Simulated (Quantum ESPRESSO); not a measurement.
# Angle-resolved view of monolayer H-MoS2, strain +3 %, part 3 of 5

Aim: the bands that angle-resolved photoemission would see on monolayer H-MoS2, strain +3 %, and the vacuum level.

Quantum ESPRESSO 7.5; DFT, PBEsol, plane waves, ultrasoft GBRV pseudopotentials, scalar-relativistic.

So far, gap on the k-mesh (eV): step 3 (relaxation) 0.944.

### 4. Self-consistent run

The self-consistent run comes first.

File scf.in:

```
&control
  calculation = 'scf'
  prefix = 'pes'
  outdir = './tmp'
  pseudo_dir = './pp'
  tprnfor = .true.
/
&system
  ibrav = 0
  nat = 3
  ntyp = 2
  ecutwfc = 40.0
  ecutrho = 200.0
  occupations = 'smearing'
  nbnd = 21
  smearing = 'fd'
  degauss = 0.00147
/
&electrons
  conv_thr = 1.8e-08
  mixing_beta = 0.3
  electron_maxstep = 120
  mixing_mode = 'local-TF'
/
ATOMIC_SPECIES
S 32.0600 s_pbesol_v1.4.uspp.F.UPF
Mo 95.9500 mo_pbesol_v1.uspp.F.UPF
CELL_PARAMETERS angstrom
 3.264069800 0.000000000 0.000000000
 -1.632034900 2.826766050 0.000000000
 0.000000000 0.000000000 18.130295280
ATOMIC_POSITIONS crystal
S 0.666666670 0.333333330 0.583556310
Mo 0.333333330 0.666666670 0.500000000
S 0.666666670 0.333333330 0.416443690
K_POINTS automatic
12 12 1 0 0 0
```

Launch:

```bash
$ OMP_NUM_THREADS=1 mpirun -n 4 pw.x -nk 4 -in scf.in > scf.out
```

The log of the run:

```text
[banner, memory and clock lines left out]
Program PWSCF v.7.5 starts

          URL

     Message from routine setup:
     using ibrav=0 with symmetry is DISCOURAGED, use correct ibrav instead

     G-vector sticks info

     bravais-lattice index     =            0
     lattice parameter (alat)  =       6.1682  a.u.
     unit-cell volume          =    1128.8878 (a.u.)^3
     number of atoms/cell      =            3
     number of atomic types    =            2
     number of electrons       =        26.00
     number of Kohn-Sham states=           21
     kinetic-energy cutoff     =      40.0000  Ry
     charge density cutoff     =     200.0000  Ry
     scf convergence threshold =      1.8E-08
     mixing beta               =       0.3000
     number of iterations used =            8  local-TF  mixing
     Exchange-correlation= SLA  PW   PSX  PSC
                           (   1   4  10   8   0   0   0)

     celldm(1)=   6.168198  celldm(2)=   0.000000  celldm(3)=   0.000000
     celldm(4)=   0.000000  celldm(5)=   0.000000  celldm(6)=   0.000000

     crystal axes: (cart. coord. in units of alat)
               a(1) = (   1.000000   0.000000   0.000000 )
               a(2) = (  -0.500000   0.866025   0.000000 )
               a(3) = (   0.000000   0.000000   5.554506 )

     reciprocal axes: (cart. coord. in units 2 pi/alat)
               b(1) = (  1.000000  0.577351 -0.000000 )
               b(2) = (  0.000000  1.154701  0.000000 )
               b(3) = (  0.000000 -0.000000  0.180034 )

     PseudoPot. # 1 for S  read from file:
     ./pp/s_pbesol_v1.4.uspp.F.UPF
     Pseudo is Ultrasoft + core correction, Zval =  6.0
     Generated by new atomic code, or converted to UPF format
     Using radial grid of  907 points,  6 beta functions with:
                l(1) =   0
                l(2) =   0
                l(3) =   1
                l(4) =   1
                l(5) =   2
                l(6) =   2
     Q(r) pseudized with  8 coefficients,  rinner =    1.300   1.300   1.300
                                                       1.300   1.300

     PseudoPot. # 2 for Mo read from file:
     ./pp/mo_pbesol_v1.uspp.F.UPF
     Pseudo is Ultrasoft + core correction, Zval = 14.0
     Generated by new atomic code, or converted to UPF format
     Using radial grid of  889 points,  6 beta functions with:
                l(1) =   0
                l(2) =   0
                l(3) =   1
                l(4) =   1
                l(5) =   2
                l(6) =   2
     Q(r) pseudized with  6 coefficients,  rinner =    1.000   1.000   1.000
                                                       1.000   1.000

     atomic species   valence    mass     pseudopotential
     S                 6.00    32.06000     S ( 1.00)
     Mo               14.00    95.95000     Mo( 1.00)

     12 Sym. Ops. (no inversion) found

   Cartesian axes

     site n.     atom                  positions (alat units)
         1        S      tau(   1) = (   0.5000000   0.2886750   3.2413670  )
         2        Mo     tau(   2) = (  -0.0000000   0.5773500   2.7772530  )
         3        S      tau(   3) = (   0.5000000   0.2886750   2.3131390  )

     number of k points=    19  Fermi-Dirac smearing, width (Ry)=  0.0015
                       cart. coord. in units 2pi/alat
        k(    1) = (   0.0000000   0.0000000   0.0000000), wk =   0.0138889
        k(    2) = (   0.0000000   0.0962251   0.0000000), wk =   0.0833333
        k(    3) = (   0.0000000   0.1924502   0.0000000), wk =   0.0833333
        k(    4) = (   0.0000000   0.2886753   0.0000000), wk =   0.0833333
        k(    5) = (   0.0000000   0.3849004   0.0000000), wk =   0.0833333
        k(    6) = (   0.0000000   0.4811254   0.0000000), wk =   0.0833333
        k(    7) = (   0.0000000  -0.5773505   0.0000000), wk =   0.0416667
        k(    8) = (   0.0833333   0.1443376   0.0000000), wk =   0.0833333
        k(    9) = (   0.0833333   0.2405627   0.0000000), wk =   0.1666667
        k(   10) = (   0.0833333   0.3367878   0.0000000), wk =   0.1666667
        k(   11) = (   0.0833333   0.4330129   0.0000000), wk =   0.1666667
        k(   12) = (   0.0833333   0.5292380   0.0000000), wk =   0.1666667
        k(   13) = (   0.1666667   0.2886753   0.0000000), wk =   0.0833333
        k(   14) = (   0.1666667   0.3849004   0.0000000), wk =   0.1666667
        k(   15) = (   0.1666667   0.4811254   0.0000000), wk =   0.1666667
        k(   16) = (   0.1666667   0.5773505   0.0000000), wk =   0.0833333
        k(   17) = (   0.2500000   0.4330129   0.0000000), wk =   0.0833333
        k(   18) = (   0.2500000   0.5292380   0.0000000), wk =   0.1666667
        k(   19) = (   0.3333333   0.5773505   0.0000000), wk =   0.0277778

     Dense  grid:    53795 G-vectors     FFT dimensions: (  27,  27, 160)

     Smooth grid:    38681 G-vectors     FFT dimensions: (  25,  25, 144)

     Initial potential from superposition of free atoms

     starting charge      25.9990, renormalised to      26.0000

     negative rho (up, down):  2.554E-03 0.000E+00
     Starting wfcs are   21 randomized atomic wfcs

     per-process dynamical memory:    44.8 Mb

     Self-consistent Calculation

     iteration #  1     ecut=    40.00 Ry     beta= 0.30
     Davidson diagonalization with overlap
     ethr =  1.00E-02,  avg # of iterations =  7.3

     Threshold (ethr) on eigenvalues was too large:
     Diagonalizing with lowered threshold

     Davidson diagonalization with overlap
     ethr =  2.96E-04,  avg # of iterations =  6.1

     negative rho (up, down):  1.599E-03 0.000E+00

     total energy              =    -187.58222039 Ry
     estimated scf accuracy    <       0.09123501 Ry

     iteration #  2     ecut=    40.00 Ry     beta= 0.30
     Davidson diagonalization with overlap
     ethr =  3.51E-04,  avg # of iterations =  1.1

     negative rho (up, down):  3.458E-04 0.000E+00

     total energy              =    -187.55533104 Ry
     estimated scf accuracy    <       0.06534356 Ry

     iteration #  3     ecut=    40.00 Ry     beta= 0.30
     Davidson diagonalization with overlap
     ethr =  2.51E-04,  avg # of iterations =  2.2

     negative rho (up, down):  2.645E-04 0.000E+00

     total energy              =    -187.56437572 Ry
     estimated scf accuracy    <       0.01094301 Ry

     iteration #  4     ecut=    40.00 Ry     beta= 0.30
     Davidson diagonalization with overlap
     ethr =  4.21E-05,  avg # of iterations =  3.9

     negative rho (up, down):  2.020E-04 0.000E+00

     total energy              =    -187.56383571 Ry
     estimated scf accuracy    <       0.00706931 Ry

     iteration #  5     ecut=    40.00 Ry     beta= 0.30
     Davidson diagonalization with overlap
     ethr =  2.72E-05,  avg # of iterations =  4.3

     negative rho (up, down):  2.075E-04 0.000E+00

     total energy              =    -187.56354918 Ry
     estimated scf accuracy    <       0.00218074 Ry

     iteration #  6     ecut=    40.00 Ry     beta= 0.30
     Davidson diagonalization with overlap
     ethr =  8.39E-06,  avg # of iterations =  5.7

     negative rho (up, down):  2.240E-04 0.000E+00

     total energy              =    -187.56355700 Ry
     estimated scf accuracy    <       0.00083090 Ry

     iteration #  7     ecut=    40.00 Ry     beta= 0.30
     Davidson diagonalization with overlap
     ethr =  3.20E-06,  avg # of iterations =  4.5

     negative rho (up, down):  2.786E-03 0.000E+00

     total energy              =    -187.56346140 Ry
     estimated scf accuracy    <       0.00064066 Ry

     iteration #  8     ecut=    40.00 Ry     beta= 0.30
     Davidson diagonalization with overlap
     ethr =  2.46E-06,  avg # of iterations =  6.2

     negative rho (up, down):  2.435E-03 0.000E+00

     total energy              =    -187.56352347 Ry
     estimated scf accuracy    <       0.00012375 Ry

     iteration #  9     ecut=    40.00 Ry     beta= 0.30
     Davidson diagonalization with overlap
     ethr =  4.76E-07,  avg # of iterations =  1.1

     negative rho (up, down):  3.353E-03 0.000E+00

     total energy              =    -187.56360907 Ry
     estimated scf accuracy    <       0.00007461 Ry

     iteration # 10     ecut=    40.00 Ry     beta= 0.30
     Davidson diagonalization with overlap
     ethr =  2.87E-07,  avg # of iterations =  5.1

     negative rho (up, down):  2.920E-03 0.000E+00

     total energy              =    -187.56361310 Ry
     estimated scf accuracy    <       0.00000516 Ry

     iteration # 11     ecut=    40.00 Ry     beta= 0.30
     Davidson diagonalization with overlap
     ethr =  1.99E-08,  avg # of iterations =  2.4

     negative rho (up, down):  2.711E-03 0.000E+00

     total energy              =    -187.56361559 Ry
     estimated scf accuracy    <       0.00000177 Ry

     iteration # 12     ecut=    40.00 Ry     beta= 0.30
     Davidson diagonalization with overlap
     ethr =  6.79E-09,  avg # of iterations =  2.1

     negative rho (up, down):  2.705E-03 0.000E+00

     total energy              =    -187.56361589 Ry
     estimated scf accuracy    <       0.00000008 Ry

     iteration # 13     ecut=    40.00 Ry     beta= 0.30
     Davidson diagonalization with overlap
     ethr =  2.97E-10,  avg # of iterations =  4.1

     negative rho (up, down):  2.701E-03 0.000E+00

     total energy              =    -187.56361608 Ry
     estimated scf accuracy    <       0.00000002 Ry

     iteration # 14     ecut=    40.00 Ry     beta= 0.30
     Davidson diagonalization with overlap
     ethr =  8.31E-11,  avg # of iterations =  2.0

     negative rho (up, down):  2.696E-03 0.000E+00

     End of self-consistent calculation

          k = 0.0000 0.0000 0.0000 (  4881 PWs)   bands (ev):

   -61.6982 -35.8167 -35.6977 -35.6977 -14.7889 -13.3472  -6.3179  -3.7186
    -3.7186  -2.5875  -2.5875  -2.2609  -0.5123   1.7507   1.7507   2.1313
     2.1313   4.2762   4.7438   4.7730   5.5422

          k = 0.0000 0.0962 0.0000 (  4817 PWs)   bands (ev):

   -61.6964 -35.8127 -35.7180 -35.7023 -14.6954 -13.3138  -6.2144  -3.9224
    -3.6192  -3.0550  -2.7356  -1.9203  -0.5991   1.6273   1.9044   1.9294
     2.0162   4.4441   4.8725   5.1577   5.7265

          k = 0.0000 0.1925 0.0000 (  4799 PWs)   bands (ev):

   -61.6914 -35.8020 -35.7731 -35.7149 -14.4310 -13.2192  -5.9581  -4.3810
    -3.6761  -3.3393  -3.0877  -1.7688  -0.9180   1.5688   1.5866   1.7404
     2.3514   4.8462   5.2484   5.8144   6.4993

          k = 0.0000 0.2887 0.0000 (  4817 PWs)   bands (ev):

   -61.6846 -35.8476 -35.7873 -35.7321 -14.0439 -13.0814  -5.8010  -4.7258
    -4.2909  -3.4859  -2.9378  -1.9442  -1.4140   1.4404   1.4608   1.9244
     2.8108   5.4537   5.8454   6.3546   7.4172

          k = 0.0000 0.3849 0.0000 (  4839 PWs)   bands (ev):

   -61.6777 -35.9211 -35.7726 -35.7492 -13.6176 -12.9319  -6.0352  -4.8416
    -4.7304  -3.8228  -2.5154  -2.1942  -1.7117   1.2236   1.5220   2.4347
     3.1671   6.1335   6.5718   6.7596   7.1146

          k = 0.0000 0.4811 0.0000 (  4838 PWs)   bands (ev):

   -61.6727 -35.9744 -35.7617 -35.7617 -13.2716 -12.8136  -6.3378  -5.2347
    -4.7762  -4.0422  -2.3578  -2.1978  -1.5861   1.1269   1.5995   2.8245
     3.3742   5.6243   6.9459   7.0624   7.7376

          k = 0.0000-0.5774 0.0000 (  4836 PWs)   bands (ev):

   -61.6709 -35.9938 -35.7663 -35.7578 -13.1357 -12.7681  -6.4601  -5.3783
    -4.8357  -4.1179  -2.4106  -2.0815  -1.4279   1.1084   1.6239   2.9570
     3.4400   5.2013   6.9933   7.3564   8.0801

          k = 0.0833 0.1443 0.0000 (  4799 PWs)   bands (ev):

   -61.6930 -35.8054 -35.7547 -35.7120 -14.5164 -13.2496  -6.0309  -4.2481
    -3.4637  -3.4359  -3.0669  -1.7149  -0.8046   1.4979   1.6392   1.8139
     2.2716   4.7202   5.1250   5.6773   6.2240

          k = 0.0833 0.2406 0.0000 (  4807 PWs)   bands (ev):

[...]
2.7663   5.2262   5.6142   6.2109   7.2809

          k = 0.0833 0.3368 0.0000 (  4823 PWs)   bands (ev):

[...]
3.1770   5.9230   6.2998   6.7734   7.5070

          k = 0.0833 0.4330 0.0000 (  4832 PWs)   bands (ev):

[...]
3.3688   6.1709   6.9563   7.0204   7.5489

          k = 0.0833 0.5292 0.0000 (  4836 PWs)   bands (ev):

[...]
3.3178   5.4566   7.3667   7.5242   8.0612

          k = 0.1667 0.2887 0.0000 (  4816 PWs)   bands (ev):

[...]
3.2382   5.8362   6.2018   6.7707   7.9564

          k = 0.1667 0.3849 0.0000 (  4845 PWs)   bands (ev):

[...]
3.4945   6.5272   6.9540   7.1662   7.6095

          k = 0.1667 0.4811 0.0000 (  4825 PWs)   bands (ev):

[...]
3.4886   6.0678   7.6394   7.7169   8.2632

          k = 0.1667 0.5774 0.0000 (  4816 PWs)   bands (ev):

   -61.6693 -35.9699 -35.8122 -35.7544 -13.0329 -12.7094  -6.0787  -5.7666
    -4.7454  -3.8874  -3.2365  -2.4570  -1.2635   0.9602   1.9774   2.7316
     3.4000   5.6501   8.1349   8.1858   8.3764

          k = 0.2500 0.4330 0.0000 (  4812 PWs)   bands (ev):

   -61.6709 -35.9397 -35.8220 -35.7578 -13.1561 -12.7479  -5.8675  -5.6587
    -4.4549  -3.8997  -3.7345  -2.2636  -1.4575   1.1318   1.7768   2.2929
     3.6147   6.5697   7.3641   7.7120   8.0113

          k = 0.2500 0.5292 0.0000 (  4822 PWs)   bands (ev):

   -61.6684 -35.9438 -35.8511 -35.7524 -12.9735 -12.6737  -5.9714  -5.6999
    -4.6227  -4.0421  -3.7157  -2.5522  -1.1552   0.7172   2.2808   2.4579
     3.6387   6.0778   7.2497   8.3477   8.8512

          k = 0.3333 0.5774 0.0000 (  4830 PWs)   bands (ev):

   -61.6675 -35.9235 -35.8838 -35.7504 -12.9079 -12.6425  -6.1129  -5.2947
    -4.8364  -4.4089  -3.5558  -2.7204  -0.9544   0.4322   2.4173   2.5651
     3.7304   6.1336   6.8174   8.6488   9.3917

     the Fermi energy is    -0.0427 ev

!    total energy              =    -187.56361609 Ry
     estimated scf accuracy    <          5.2E-09 Ry
     smearing contrib. (-TS)   =      -0.00000000 Ry
     internal energy E=F+TS    =    -187.56361609 Ry

     The total energy is F=E-TS. E is the sum of the following terms:
     one-electron contribution =    -932.93487925 Ry
     hartree contribution      =     466.92489438 Ry
     xc contribution           =     -35.89940930 Ry
     ewald contribution        =     314.34577808 Ry

     convergence has been achieved in  14 iterations

     negative rho (up, down):  2.696E-03 0.000E+00

     Forces acting on atoms (cartesian axes, Ry/au):

     atom    1 type  1   force =     0.00000000   -0.00000000    0.00184914
     atom    2 type  2   force =     0.00000000    0.00000000    0.00000000
     atom    3 type  1   force =     0.00000000   -0.00000000   -0.00184914

     Total force =     0.002615     Total SCF correction =     0.000008

     XML data file, charge density, pseudopotentials, collected wavefunctions

                                        0.00s GPU  (     353 calls)
```

Elapsed: 18 s, on 4 MPI ranks of Arm Neoverse V1, shared host; 72 s of CPU time.

Numbers from this step:

```yaml
free_energy: -2551.9330 eV
fermi_energy: -0.04266 eV
gap_on_the_k_mesh: 0.9444 eV
```

### 5. Planar potential and vacuum level

pp.x writes the bare plus Hartree potential and average.x takes its planar mean, whose flat part in the vacuum is the vacuum level.

File pp.in:

```
&inputpp
  prefix = 'pes'
  outdir = './tmp'
  filplot = 'v.dat'
  plot_num = 11
/
```

File average.in:

```
1
v.dat
1.0
400
3
3.779
```

Launch:

```bash
$ OMP_NUM_THREADS=1 pp.x -in pp.in > pp.out
$ OMP_NUM_THREADS=1 average.x < average.in > average.out
```

The log of the run:

```text
[banner, memory and clock lines left out]
Program POST-PROC v.7.5 starts

          URL

     ./tmp/pes.save/

     IMPORTANT: XC functional enforced from input :
     Exchange-correlation= PBESOL
                           (   1   4  10   8   0   0   0)
     Any further DFT definition will be discarded
     Please, verify this is what you really want

     G-vector sticks info

     negative rho (up, down):  2.696E-03 0.000E+00

     Calling punch_plot, plot_num =  11
     Writing data to file  v.dat
     Message from routine chdens:
     namelist plot not found or invalid, exiting
```

Run time: 1.8 s. Hardware: 1 MPI rank.

This step gave:

* ionisation potential, upper face: 5.749 eV
* upper vacuum level less the lowest empty level (Kohn–Sham affinity): 4.805 eV
* ionisation potential, lower face: 5.749 eV

From the valence-band maximum. Planar mean, electrostatic potential against z:

```
z (Å)  planar mean, electrostatic potential (eV)
  0.0                                       5.75
  0.5                                       5.75
  1.0                                       5.75
  1.5                                       5.75
  2.0                                       5.75
  2.5                                       5.75
  3.0                                       5.75
  3.5                                       5.75
  4.0                                       5.75
  4.5                                       5.74
  5.0                                       5.73
  5.5                                       5.67
  6.0                                       5.38
  6.5                                       3.96
  7.0                                      -2.64
  7.5                                      -12.6
  8.0                                      -8.15
  8.5                                      -11.0
  9.0                                      -25.5
  9.5                                      -15.3
 10.0                                      -6.54
 10.5                                      -12.7
 11.0                                      -5.92
 11.5                                       3.05
 12.0                                       5.19
 12.5                                       5.63
 13.0                                       5.72
 13.5                                       5.74
 14.0                                       5.75
 14.5                                       5.75
 15.0                                       5.75
 15.5                                       5.75
 16.0                                       5.75
 16.5                                       5.75
 17.0                                       5.75
 17.5                                       5.75
 18.0                                       5.75
```

[end of part 3 of 5]

[Logs are printed without paths, hosts, clocks, repeated set-up lines and the standing remarks that a program may print on its own settings, such as how far it seeks lower states.]

[Hosts, paths, dates, database ids (printed as entryN), source tags and the programs' standing remarks are cut or masked in the printed files.]

[Maps of the electrostatic potential energy from the unnamed code leave out the sawtooth potential of an applied field or a dipole correction, so their vacuum need not be flat; work functions include it.]
